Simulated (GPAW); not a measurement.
### STM contrast on a 8-layer slab of K(100)

The cell holds 8 atoms: 8 K. Cell: a = 5.230 Å, b = 5.230 Å, c = 32.305 Å, α = 90.0°, β = 90.0°, γ = 90.0°. Vacuum lies along c.

```
K
1.0
     5.23000    0.00000    0.00000
     0.00000    5.23000    0.00000
     0.00000    0.00000   32.30500
K
8
Cartesian
  2.6150 2.6150 7.0000
  0.0000 0.0000 9.6150
  2.6150 2.6150 12.2300
  0.0000 0.0000 14.8450
  2.6150 2.6150 17.4600
  0.0000 0.0000 20.0750
  2.6150 2.6150 22.6900
  0.0000 0.0000 25.3050
```

```
method                    : GPAW, PAW setups; slab in vacuum (and 1 further level or step)
program                   : GPAW 26.7.0
settings of one run       : mode pw, cutoff 400 eV, PBE, k mesh (6, 6), fermi-dirac smearing, smearing width 0.1 eV, nbands 160, dipole on, probe 4.8 Å, height 3 Å, STM (-1, 1) V
cost                      : 3 runs, 19 min in all on 1 thread of Arm Neoverse V2, shared host (the runs of this entry)
notes                     : The images are of Tersoff-Hamann type: an s-wave tip, no tip-sample forces, heights closer than in a microscope. The in-plane lattice was kept as typed, which isn’t the functional’s own and leaves some strain; spin-orbit coupling and temperature are left out.
work function, both faces : 2.24 eV
dipole along the normal   : 1.7e-5 e Å, near the numerical noise
corrugation at -1 V       : 0.319 Å
corrugation at 1 V        : 0.239 Å
```

The corrugation at constant current is largest at -1 V, where the tip height varies by 0.32 Å over the cell. Negative sample bias images filled states, positive bias empty ones. The measured value for polycrystalline K, which weights the faces of low work function, is 2.29 eV (as compiled in "Anisotropic work function of elemental crystals", 2019, arxiv:1902.07811); the relaxed upper face lies 0.053 eV under it with PBE. Measured work functions scatter by a tenth of an eV or more between methods.

[Logs are printed without paths, hosts, clocks, repeated set-up lines and the standing remarks that a program may print on its own settings, such as how far it seeks lower states.]

[Hosts, paths, dates, database ids (printed as entryN), source tags and the programs' standing remarks are cut or masked in the printed files.]
